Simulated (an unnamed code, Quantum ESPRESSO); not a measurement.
# Li2O (Fm-3m): Raman and infrared activity, part 2 of 3

Which lines does Li2O (Fm-3m) show in Raman and infrared spectra?

Quantum ESPRESSO 8.0 development, patched; DFT LDA, scalar-relativistic, plane waves, PseudoDojo norm-conserving pseudopotentials.

So far. Step 5 (Zone-centre response): The acoustic modes at Γ come out as far as 1.2 cm⁻¹ from zero, where they should vanish, a small numerical error; the Born charges miss their sum rule by 7.0e-5 e, which is good. The relaxed cell has a = 4.491 Å (conventional setting).

## Step 6: Zone-centre analysis

A rigid shift of the crystal must cost nothing, but grids and finite bases break this; the acoustic sum rule is imposed before the matrix is diagonalised again. With Born charges the intensities follow, and the static dielectric tensor.

Contents of dynmat.in:

```
&input
   fildyn = 'g.dyn'
   asr = 'simple'
   fileig = 'dynmat.eig'
   lperm = .true.
/
```

Started as:

```sh
$ dynmat.x -in dynmat.in > dynmat.out
```

Log:

```text
[banner, memory and clock lines left out]
Program DYNMAT v.8.0dev

     Reading Dynamical Matrix from file g.dyn
     ...Force constants read
     ...epsilon and Z* read
     ...Raman cross sections read
     A direction for q was not specified:TO-LO splitting will be absent

     Polarizability (A^3 units)
     multiply by 0.612525 for Clausius-Mossotti correction (not under assume_isolated = 'mt')
         3.419778   -0.000000   -0.000000
        -0.000000    3.419778    0.000000
         0.000000    0.000000    3.419778

     IR activities are in (D/A)^2/amu units
     Raman activities are in A^4/amu units
     multiply Raman by 0.140765 for Clausius-Mossotti correction (not under assume_isolated = 'mt')

# mode   [cm-1]    [THz]      IR          Raman   depol.fact
    1     -0.00   -0.0000    0.0000         0.0000    0.7037
    2     -0.00   -0.0000    0.0000         0.0000    0.3824
    3     -0.00   -0.0000    0.0000         0.0000    0.4132
    4    481.10   14.4229    9.8125         0.0000    0.7498
    5    481.10   14.4229    9.8125         0.0000    0.5579
    6    481.10   14.4229    9.8125         0.0000    0.3584
    7    562.85   16.8739    0.0000         1.4950    0.7500
    8    562.85   16.8739    0.0000         1.4950    0.7500
    9    562.85   16.8739    0.0000         1.4950    0.7500

Electronic dielectric permittivity tensor (relative, adimensional)
         2.897759   -0.000000   -0.000000
        -0.000000    2.897759    0.000000
         0.000000    0.000000    2.897759

 ... with zone-center polar mode contributions
         6.890806   -0.000000   -0.000000
        -0.000000    6.890806    0.000000
        -0.000000    0.000000    6.890806

 )
 **************************************************************************
```

This step gave:

```yaml
mean_static_dielectric_constant: 6.891
```

Unit eigenvectors of the mass-weighted matrix after the sum rule; no LO-TO term. Modes at Γ, with each element's share of the kinetic energy:

```csv
mode,frequency (cm⁻¹),symmetry,Li %,O %
1,0.0,acoustic,46,54
2,0.0,acoustic,46,54
3,0.0,acoustic,46,54
4,481.1,T1u,54,46
5,481.1,T1u,54,46
6,481.1,T1u,54,46
7,562.8,T2g,100,0
8,562.8,T2g,100,0
9,562.8,T2g,100,0
```

Displacements in mode 5 (481.1 cm⁻¹), the largest set to 1:
```
Li1 -1.00  0.00  0.00
Li2 -1.00  0.00  0.00
O3   0.87  0.00  0.00
```

Displacements in mode 8 (562.8 cm⁻¹), the largest set to 1:
```
Li1  1.00  0.00 -0.05
Li2 -1.00  0.00  0.05
O3   0.00  0.00  0.00
```

Degenerate modes summed, no LO-TO term. Lines of the infrared spectrum (strongest = 100):

```csv
position (cm⁻¹),lines merged,label,"IR intensity, relative"
481,3,T1u,100
563,3,T2g,0.0
```

Degenerate modes summed. Raman lines, with heights relative to the strongest:

```csv
position (cm⁻¹),lines merged,label,"Raman activity, relative"
481,3,T1u,0.0
563,3,T2g,100
```

Static dielectric tensor (ions relaxed, fixed cell):

```
6.89 0.00 0.00
0.00 6.89 0.00
0.00 0.00 6.89
```

The rule moves no optical mode by more than 0.1 cm⁻¹.

## Step 7: Sum rules set otherwise: a sum rule for molecules or wires on a crystal

This rule also removes rotations, which suits wires and not a crystal; it is tried to see the harm.

Contents of dynmat.in:

```
&input
   fildyn = 'g.dyn'
   asr = 'one-dim'
   fileig = 'dynmat.eig'
   lperm = .true.
/
```

Started as:

```sh
$ dynmat.x -in dynmat.in > dynmat.out
```

Log:

```text
[banner, memory and clock lines left out]
Program DYNMAT v.8.0dev

     Reading Dynamical Matrix from file g.dyn
     ...Force constants read
     ...epsilon and Z* read
     ...Raman cross sections read
asr rotation axis in 1D system=    3
     For the rotational sum rules    2 atoms are taken in another cell, next to their neighbours
     Acoustic Sum Rule: || Z*(ASR) - Z*(orig)|| =    7.763899E-05
     Acoustic Sum Rule: ||dyn(ASR) - dyn(orig)||=    1.664072E-01
     Message from routine dynmat:
     WARNING: the charges keep any dipole. Ignore the strengths of the modes set to zero; with q typed a rigid rotation may get a frequency
     A direction for q was not specified:TO-LO splitting will be absent

     Polarizability (A^3 units)
     multiply by 0.612525 for Clausius-Mossotti correction (not under assume_isolated = 'mt')
         3.419778   -0.000000   -0.000000
        -0.000000    3.419778    0.000000
         0.000000    0.000000    3.419778

     IR activities are in (D/A)^2/amu units
     Raman activities are in A^4/amu units
     multiply Raman by 0.140765 for Clausius-Mossotti correction (not under assume_isolated = 'mt')

# mode   [cm-1]    [THz]      IR          Raman   depol.fact
    1     -0.00   -0.0000    0.0000         1.0536    0.7500
    2     -0.00   -0.0000    0.0000         0.0000    0.3628
    3     -0.00   -0.0000    0.0000         0.0090    0.7500
    4      0.00    0.0000    0.0000         0.4325    0.7500
    5    481.10   14.4230    9.8125         0.0000    0.7500
    6    481.10   14.4230    9.8125         0.0000    0.3628
    7    481.10   14.4230    9.8125         0.0000    0.7500
    8    562.85   16.8739    0.0000         1.4950    0.7500
    9    562.85   16.8739    0.0000         1.4950    0.7500

Electronic dielectric permittivity tensor (relative, adimensional)
         2.897759   -0.000000   -0.000000
        -0.000000    2.897759    0.000000
         0.000000    0.000000    2.897759

 ... with zone-center polar mode contributions
         6.890765   -0.000000   -0.000000
        -0.000000    6.890765    0.000000
        -0.000000    0.000000    6.890765
```

The program raised no error, yet the settings are not those of a careful run.

The fault: a sum rule for molecules or wires on a crystal; 1 optical mode is projected out to zero frequency, as if it were a rotation.

For a crystal the rule has to be 'simple' or 'crystal'.

Zone-centre frequencies as printed; negative means imaginary. Modes:

```csv
mode,frequency (cm⁻¹)
1,0
2,0
3,0
4,0
5,481.1
6,481.1
7,481.1
8,562.9
9,562.9
```

## Step 8: The LO-TO splitting (1 0 0)

A longitudinal polar mode sets up a macroscopic field that stiffens it; the term hangs on the direction from which q goes to zero.

Contents of dynmat.in:

```
&input
   fildyn = 'g.dyn'
   asr = 'simple'
   fileig = 'dynmat.eig'
   q(1) = 1.0
   q(2) = 0.0
   q(3) = 0.0
/
```

Started as:

```sh
$ dynmat.x -in dynmat.in > dynmat.out
```

Log:

```text
[banner, memory and clock lines left out]
Program DYNMAT v.8.0dev

     Reading Dynamical Matrix from file g.dyn
     ...Force constants read
     ...epsilon and Z* read
     ...Raman cross sections read

     Polarizability (A^3 units)
     multiply by 0.612525 for Clausius-Mossotti correction (not under assume_isolated = 'mt')
         3.419778   -0.000000   -0.000000
        -0.000000    3.419778    0.000000
         0.000000    0.000000    3.419778

     IR activities are in (D/A)^2/amu units
     Raman activities are in A^4/amu units
     multiply Raman by 0.140765 for Clausius-Mossotti correction (not under assume_isolated = 'mt')

# mode   [cm-1]    [THz]      IR          Raman   depol.fact
    1     -0.00   -0.0000    0.0000         0.0000    0.2819
    2     -0.00   -0.0000    0.0000         0.0000    0.6495
    3      0.00    0.0000    0.0000         0.0000    0.4052
    4    481.10   14.4229    9.8125         0.0000    0.7498
    5    481.10   14.4229    9.8125         0.0000    0.3620
    6    562.85   16.8739    0.0000         1.4950    0.7500
    7    562.85   16.8739    0.0000         1.4950    0.7500
    8    562.85   16.8739    0.0000         1.4950    0.7500
    9    741.88   22.2411    9.8125         0.0000    0.4816

[end of the log left out, with the tail of the file of modes that dynmat.x writes under the same name]
```

This step gave:

```yaml
highest_mode_moved_by_the_lo_to_term: 741.9 cm⁻¹
```

Zone-centre frequencies as printed; negative means imaginary. Modes:

```csv
mode,frequency (cm⁻¹)
1,0
2,0
3,0
4,481.1
5,481.1
6,562.9
7,562.9
8,562.9
9,741.9
```

The field moves one mode, from 481 to 742 cm⁻¹; the others stay.

(Part 2 of 3 ends here.)

[Host names and launcher messages were left out of these logs when they were recorded.]

[Logs are printed without paths, hosts, clocks, repeated set-up lines and the standing remarks that a program may print on its own settings, such as how far it seeks lower states.]

[Hosts, paths, dates, database ids (printed as entryN), source tags and the programs' standing remarks are cut or masked in the printed files.]
